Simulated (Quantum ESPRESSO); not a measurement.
# NaF (Fm-3m): phonons against volume, part 2 of 8

Wanted: mode Grüneisen parameters of NaF and a free-energy fit over volumes.

Experimental results on record:
- volume expansion coefficient 95.1 1e-6/K and heat capacity C_P per formula unit 46.9 J/mol/K near room temperature (given in “High-Throughput Prediction of Finite-Temperature Properties using the Quasi-Harmonic Approximation”, 2016, arXiv:1603.06924)
- volume expansion coefficient 102.6 1e-6/K near room temperature (given in “Descriptors for thermal expansion in solids”, 2017, arXiv:1701.03966)

Quantum ESPRESSO 7.5; DFT PBEsol, scalar-relativistic, plane waves, PseudoDojo norm-conserving pseudopotentials.

So far. Step 2 (Probe on a coarse mesh): The start is under -0.39 GPa at this level and looks like an insulator or semiconductor on this mesh.

## (3) Relaxation

Phonons are second derivatives about a minimum, so cell and atoms are relaxed first, inside the symmetry of the start.

The input, relax.in:

```
&CONTROL
  calculation   = 'vc-relax'
  prefix        = 'x'
  outdir        = './tmp'
  pseudo_dir    = './pseudo'
  tprnfor       = .true.
  tstress       = .true.
  forc_conv_thr = 2.0d-05
  etot_conv_thr = 1.0d-07
  nstep         = 40
/
&SYSTEM
  ibrav       = 0
  nat         = 2
  ntyp        = 2
  ecutwfc     = 88.0
  occupations = 'fixed'
  nbnd        = 10
/
&ELECTRONS
  conv_thr         = 1.0d-11
  mixing_beta      = 0.7
  electron_maxstep = 100
/
&IONS
/
&CELL
  press_conv_thr = 0.1
/
ATOMIC_SPECIES
 Na     22.9898  Na.upf
 F      18.9984  F.upf
CELL_PARAMETERS angstrom
     0.000000000    2.320000000    2.320000000
     2.320000000    0.000000000    2.320000000
     2.320000000    2.320000000    0.000000000
ATOMIC_POSITIONS crystal
 Na     0.000000000   0.000000000   0.000000000
 F      0.500000000   0.500000000   0.500000000
K_POINTS automatic
 8 8 8 0 0 0
```

Command:

```bash
OMP_NUM_THREADS=1 mpirun -n 8 pw.x -nk 8 -in relax.in > relax.out
```

Output:

```text
[banner, memory and clock lines left out]
Program PWSCF v.7.5

     Message from routine setup:
     using ibrav=0 with symmetry is DISCOURAGED, use correct ibrav instead

     G-vector sticks info

     bravais-lattice index     =            0
     lattice parameter (alat)  =       6.2001  a.u.
     unit-cell volume          =     168.5352 (a.u.)^3
     number of atoms/cell      =            2
     number of atomic types    =            2
     number of electrons       =        16.00
     number of Kohn-Sham states=           10
     kinetic-energy cutoff     =      88.0000  Ry
     charge density cutoff     =     352.0000  Ry
     scf convergence threshold =      1.0E-11
     mixing beta               =       0.7000
     number of iterations used =            8  plain     mixing
     energy convergence thresh.=      1.0E-07
     force convergence thresh. =      2.0E-05
     press convergence thresh. =      1.0E-01
     Exchange-correlation= PBESOL
                           (   1   4  10   8   0   0   0)
     nstep                     =           40

     celldm(1)=   6.200145  celldm(2)=   0.000000  celldm(3)=   0.000000
     celldm(4)=   0.000000  celldm(5)=   0.000000  celldm(6)=   0.000000

     crystal axes: (cart. coord. in units of alat)
               a(1) = (   0.000000   0.707107   0.707107 )
               a(2) = (   0.707107   0.000000   0.707107 )
               a(3) = (   0.707107   0.707107   0.000000 )

     reciprocal axes: (cart. coord. in units 2 pi/alat)
               b(1) = ( -0.707107  0.707107  0.707107 )
               b(2) = (  0.707107 -0.707107  0.707107 )
               b(3) = (  0.707107  0.707107 -0.707107 )

     PseudoPot. # 1 for Na read from file:
     ./pseudo/Na.upf
     Pseudo is Norm-conserving, Zval =  9.0
     Using radial grid of 2016 points,  4 beta functions with:
                l(1) =   0
                l(2) =   0
                l(3) =   1
                l(4) =   1

     PseudoPot. # 2 for F  read from file:
     ./pseudo/F.upf
     Pseudo is Norm-conserving + core correction, Zval =  7.0
     Using radial grid of  832 points,  5 beta functions with:
                l(1) =   0
                l(2) =   0
                l(3) =   1
                l(4) =   1
                l(5) =   2

     atomic species   valence    mass     pseudopotential
     Na                9.00    22.98980     Na( 1.00)
     F                 7.00    18.99840     F ( 1.00)

     48 Sym. Ops., with inversion, found

   Cartesian axes

     site n.     atom                  positions (alat units)
         1        Na     tau(   1) = (   0.0000000   0.0000000   0.0000000  )
         2        F      tau(   2) = (   0.7071068   0.7071068   0.7071068  )

     number of k points=    29
                       cart. coord. in units 2pi/alat
        k(    1) = (   0.0000000   0.0000000   0.0000000), wk =   0.0039062
        k(    2) = (   0.0883883   0.0883883  -0.0883883), wk =   0.0312500
        k(    3) = (   0.1767767   0.1767767  -0.1767767), wk =   0.0312500
        k(    4) = (   0.2651650   0.2651650  -0.2651650), wk =   0.0312500
        k(    5) = (  -0.3535534  -0.3535534   0.3535534), wk =   0.0156250
        k(    6) = (   0.1767767   0.0000000   0.0000000), wk =   0.0234375
        k(    7) = (   0.2651650   0.0883883  -0.0883883), wk =   0.0937500
        k(    8) = (   0.3535534   0.1767767  -0.1767767), wk =   0.0937500
        k(    9) = (  -0.2651650  -0.4419417   0.4419417), wk =   0.0937500
        k(   10) = (  -0.1767767  -0.3535534   0.3535534), wk =   0.0937500
        k(   11) = (  -0.0883883  -0.2651650   0.2651650), wk =   0.0937500
        k(   12) = (   0.0000000  -0.1767767   0.1767767), wk =   0.0468750
        k(   13) = (   0.3535534   0.0000000   0.0000000), wk =   0.0234375
        k(   14) = (   0.4419417   0.0883883  -0.0883883), wk =   0.0937500
        k(   15) = (  -0.1767767  -0.5303301   0.5303301), wk =   0.0937500
        k(   16) = (  -0.0883883  -0.4419417   0.4419417), wk =   0.0937500
[...]
Dense  grid:    18883 G-vectors     FFT dimensions: (  40,  40,  40)

     Initial potential from superposition of free atoms

     starting charge      15.9936, renormalised to      16.0000
     Starting wfcs are    9 randomized atomic wfcs +    1 random wfcs

     per-process dynamical memory:    18.1 Mb

     Self-consistent Calculation

     iteration #  1     ecut=    88.00 Ry     beta= 0.70
     Davidson diagonalization with overlap
     ethr =  1.00E-02,  avg # of iterations =  4.0

     total energy              =    -140.52787014 Ry
     estimated scf accuracy    <       0.18967102 Ry

     iteration #  2     ecut=    88.00 Ry     beta= 0.70
     Davidson diagonalization with overlap
     ethr =  1.19E-03,  avg # of iterations =  2.0

     total energy              =    -140.57560381 Ry
     estimated scf accuracy    <       0.16415041 Ry

     iteration #  3     ecut=    88.00 Ry     beta= 0.70
     Davidson diagonalization with overlap
     ethr =  1.03E-03,  avg # of iterations =  2.0

     total energy              =    -140.60889866 Ry
     estimated scf accuracy    <       0.00123237 Ry

     iteration #  4     ecut=    88.00 Ry     beta= 0.70
     Davidson diagonalization with overlap
     ethr =  7.70E-06,  avg # of iterations =  2.4

     total energy              =    -140.60901358 Ry
     estimated scf accuracy    <       0.00006704 Ry

     iteration #  5     ecut=    88.00 Ry     beta= 0.70
     Davidson diagonalization with overlap
     ethr =  4.19E-07,  avg # of iterations =  1.1

     total energy              =    -140.60901737 Ry
     estimated scf accuracy    <       0.00000344 Ry

     iteration #  6     ecut=    88.00 Ry     beta= 0.70
     Davidson diagonalization with overlap
     ethr =  2.15E-08,  avg # of iterations =  2.1

     total energy              =    -140.60901846 Ry
     estimated scf accuracy    <       0.00000070 Ry

     iteration #  7     ecut=    88.00 Ry     beta= 0.70
     Davidson diagonalization with overlap
     ethr =  4.36E-09,  avg # of iterations =  2.0

     total energy              =    -140.60901851 Ry
     estimated scf accuracy    <       0.00000006 Ry

     iteration #  8     ecut=    88.00 Ry     beta= 0.70
     Davidson diagonalization with overlap
     ethr =  3.51E-10,  avg # of iterations =  1.9

     total energy              =    -140.60901851 Ry
     estimated scf accuracy    <          8.8E-09 Ry

     iteration #  9     ecut=    88.00 Ry     beta= 0.70
     Davidson diagonalization with overlap
     ethr =  5.50E-11,  avg # of iterations =  2.0

[...]
l(3) =   1
                l(4) =   1

     PseudoPot. # 2 for F  read from file:
     ./pseudo/F.upf
     Pseudo is Norm-conserving + core correction, Zval =  7.0
     Using radial grid of  832 points,  5 beta functions with:
                l(1) =   0
                l(2) =   0
                l(3) =   1
                l(4) =   1
                l(5) =   2

     atomic species   valence    mass     pseudopotential
     Na                9.00    22.98980     Na( 1.00)
     F                 7.00    18.99840     F ( 1.00)

     48 Sym. Ops., with inversion, found

   Cartesian axes

     site n.     atom                  positions (alat units)
         1        Na     tau(   1) = (   0.0000000  -0.0000000  -0.0000000  )
         2        F      tau(   2) = (   0.7052943   0.7052943   0.7052943  )

     number of k points=    29
                       cart. coord. in units 2pi/alat
[...]
k(   22) = (   0.3544620   0.1772310   0.0000000), wk =   0.0937500
        k(   23) = (  -0.2658465  -0.4430775   0.6203084), wk =   0.1875000
        k(   24) = (  -0.1772310  -0.3544620   0.5316930), wk =   0.0937500
        k(   25) = (  -0.1772310  -0.5316930   0.7089239), wk =   0.0937500
        k(   26) = (  -0.0886155  -0.4430775   0.6203084), wk =   0.1875000
        k(   27) = (   0.0000000  -0.3544620   0.5316930), wk =   0.0937500
        k(   28) = (  -0.7089239   0.1772310   0.0000000), wk =   0.0468750
        k(   29) = (  -0.7089239   0.3544620  -0.0000000), wk =   0.0234375

     Dense  grid:    18643 G-vectors     FFT dimensions: (  40,  40,  40)

     Initial potential from superposition of free atoms

     starting charge      15.9936, renormalised to      16.0000
     Starting wfcs are    9 randomized atomic wfcs +    1 random wfcs

     per-process dynamical memory:    18.3 Mb

     Self-consistent Calculation

[...]
total energy              =    -140.60903140 Ry
[...]
iteration #  5     ecut=    88.00 Ry     beta= 0.70
     Davidson diagonalization with overlap
     ethr =  1.95E-07,  avg # of iterations =  1.1

     total energy              =    -140.60903345 Ry
     estimated scf accuracy    <       0.00000240 Ry

     iteration #  6     ecut=    88.00 Ry     beta= 0.70
     Davidson diagonalization with overlap
     ethr =  1.50E-08,  avg # of iterations =  2.0

     total energy              =    -140.60903416 Ry
     estimated scf accuracy    <       0.00000065 Ry

     iteration #  7     ecut=    88.00 Ry     beta= 0.70
     Davidson diagonalization with overlap
     ethr =  4.08E-09,  avg # of iterations =  1.5

     total energy              =    -140.60903421 Ry
     estimated scf accuracy    <       0.00000004 Ry

     iteration #  8     ecut=    88.00 Ry     beta= 0.70
     Davidson diagonalization with overlap
     ethr =  2.31E-10,  avg # of iterations =  2.0

     total energy              =    -140.60903421 Ry
     estimated scf accuracy    <          5.1E-10 Ry

     iteration #  9     ecut=    88.00 Ry     beta= 0.70
     Davidson diagonalization with overlap
     ethr =  3.21E-12,  avg # of iterations =  2.0

     total energy              =    -140.60903421 Ry
     estimated scf accuracy    <          2.7E-11 Ry

     iteration # 10     ecut=    88.00 Ry     beta= 0.70
     Davidson diagonalization with overlap
     ethr =  1.67E-13,  avg # of iterations =  2.0

     total energy              =    -140.60903421 Ry
     estimated scf accuracy    <          1.9E-11 Ry

     iteration # 11     ecut=    88.00 Ry     beta= 0.70
     Davidson diagonalization with overlap
     ethr =  1.17E-13,  avg # of iterations =  2.2

     total energy              =    -140.60903421 Ry
     estimated scf accuracy    <          1.1E-13 Ry

     iteration # 12     ecut=    88.00 Ry     beta= 0.70
     Davidson diagonalization with overlap
     ethr =  1.00E-13,  avg # of iterations =  1.0

     End of self-consistent calculation

          k = 0.0000 0.0000 0.0000 (  2277 PWs)   bands (ev):

[...]
k = 0.0886 0.0886-0.0886 (  2331 PWs)   bands (ev):

[...]
k = 0.1772 0.1772-0.1772 (  2328 PWs)   bands (ev):

[...]
k = 0.2658 0.2658-0.2658 (  2340 PWs)   bands (ev):

[...]
k = 0.1772 0.0000 0.0000 (  2321 PWs)   bands (ev):

[...]
k = 0.2658 0.0886-0.0886 (  2327 PWs)   bands (ev):

[...]
k = 0.3545 0.1772-0.1772 (  2351 PWs)   bands (ev):

[...]
k =-0.0886-0.2658 0.2658 (  2335 PWs)   bands (ev):

[...]
k = 0.0000-0.1772 0.1772 (  2311 PWs)   bands (ev):

[...]
k = 0.3545 0.0000 0.0000 (  2333 PWs)   bands (ev):

[...]
k = 0.4431 0.0886-0.0886 (  2337 PWs)   bands (ev):

[...]
k =-0.1772-0.5317 0.5317 (  2327 PWs)   bands (ev):

[...]
k =-0.0886-0.4431 0.4431 (  2326 PWs)   bands (ev):

[...]
k = 0.0000-0.3545 0.3545 (  2337 PWs)   bands (ev):

[...]
k = 0.5317 0.0000 0.0000 (  2337 PWs)   bands (ev):

[...]
k =-0.0886-0.6203 0.6203 (  2330 PWs)   bands (ev):

[...]
k = 0.0000-0.5317 0.5317 (  2329 PWs)   bands (ev):

[...]
k =-0.7089 0.0000 0.0000 (  2346 PWs)   bands (ev):

[...]
k = 0.3545 0.1772 0.0000 (  2334 PWs)   bands (ev):

   -45.8748 -18.5687 -17.9742 -17.9513 -17.3849  -0.1801   0.5434   0.6543
     9.9776  15.3316

          k =-0.2658-0.4431 0.6203 (  2333 PWs)   bands (ev):

   -45.8709 -18.6132 -17.9896 -17.9612 -17.3024  -0.3858   0.3605   0.5672
    11.4403  14.3411

          k =-0.1772-0.3545 0.5317 (  2328 PWs)   bands (ev):

   -45.8693 -18.6294 -17.9929 -17.9685 -17.2704  -0.4586   0.2820   0.5284
    12.5402  13.4941

          k =-0.1772-0.5317 0.7089 (  2337 PWs)   bands (ev):

   -45.8694 -18.4417 -17.9956 -17.9917 -17.4696  -0.3308   0.3760   0.4741
    12.0297  14.3556

          k =-0.0886-0.4431 0.6203 (  2326 PWs)   bands (ev):

   -45.8678 -18.4472 -18.0303 -17.9968 -17.4195  -0.2358   0.1206   0.4252
    13.3499  13.8575

          k = 0.0000-0.3545 0.5317 (  2320 PWs)   bands (ev):

   -45.8684 -18.5246 -18.0255 -17.9808 -17.3495  -0.2280   0.0696   0.4742
    12.7699  14.1361

          k =-0.7089 0.1772 0.0000 (  2324 PWs)   bands (ev):

   -45.8672 -18.2608 -18.0683 -18.0045 -17.5844  -0.3150   0.3102   0.3740
    13.9105  14.0170

          k =-0.7089 0.3545-0.0000 (  2328 PWs)   bands (ev):

   -45.8672 -18.3887 -18.0363 -18.0363 -17.4385  -0.0191  -0.0191   0.2910
    13.9589  13.9589

     highest occupied, lowest unoccupied level (ev):     0.8687    7.0891

!    total energy              =    -140.60903421 Ry
     estimated scf accuracy    <          4.8E-15 Ry

     The total energy is the sum of the following terms:
     one-electron contribution =     -77.44097212 Ry
     hartree contribution      =      45.17151067 Ry
     xc contribution           =     -24.48973481 Ry
     ewald contribution        =     -83.84983795 Ry

     convergence has been achieved in  12 iterations

     Forces acting on atoms (cartesian axes, Ry/au):

     atom    1 type  1   force =    -0.00000000    0.00000000   -0.00000000
     atom    2 type  2   force =     0.00000000    0.00000000    0.00000000

     Total force =     0.000000     Total SCF correction =     0.000000

     Computing stress (Cartesian axis) and pressure

          total   stress  (Ry/bohr**3)                   (kbar)     P=        0.02
   0.00000014  -0.00000000   0.00000000            0.02       -0.00        0.00
  -0.00000000   0.00000014  -0.00000000           -0.00        0.02       -0.00
  -0.00000000   0.00000000   0.00000014           -0.00        0.00        0.02

     XML data file, charge density, pseudopotentials, collected wavefunctions
```

The job ended after 12 s (8 MPI ranks of Intel Xeon Platinum 8259CL at 2.50GHz (Skylake/Cascade Lake), shared host; 93 s of CPU time).

Relaxation path:

| step | energy less that of the first step (eV) | largest force (eV/Å) | volume (Å³) |
| --- | --- | --- | --- |
| 1 | 0.0000 | 0.0000 | 24.97 |
| 2 | -0.0001 | 0.0000 | 24.93 |
| 3 | -0.0002 | 0.0000 | 24.86 |
| 4 | -0.0002 | 0.0000 | 24.78 |
| 5 | -0.0002 | 0.0000 | 24.78 |
| 6 | -0.0002 | 0.0000 | 24.78 |

| conventional cell, symmetrised | before | after | change |
| --- | --- | --- | --- |
| a (Å) | 4.640 | 4.628 | -0.3 % |
| b (Å) | 4.640 | 4.628 | -0.3 % |
| c (Å) | 4.640 | 4.628 | -0.3 % |
| volume (Å³/atom) | 12.49 | 12.39 | -0.8 % |

The relaxed structure:

```
Na F
1.0
     0.00000    2.31405    2.31405
     2.31405    0.00000    2.31405
     2.31405    2.31405    0.00000
Na F
1 1
Direct
  0.00000 0.00000 0.00000
  0.50000 0.50000 0.50000
```

Numbers from this step:

```
volume per atom   : 12.39 Å³
pressure          : 0.002 GPa
gap on the k-mesh : 6.220 eV
```

After the last step pw.x solved the final cell once more on a basis chosen for it, which moves the energy without moving the atoms.

[end of part 2 of 8]

[Logs are printed without paths, hosts, clocks, repeated set-up lines and the standing remarks that a program may print on its own settings, such as how far it seeks lower states.]

[Hosts, paths, dates, database ids (printed as entryN), source tags and the programs' standing remarks are cut or masked in the printed files.]

[A step with changed settings may run another functional than the one named; its input shows which.]

[Pressures of single members of a volume series are the stress at the run's cutoff; with an incomplete basis they can lie off −dE/dV of the same runs, and they are not shown converged.]
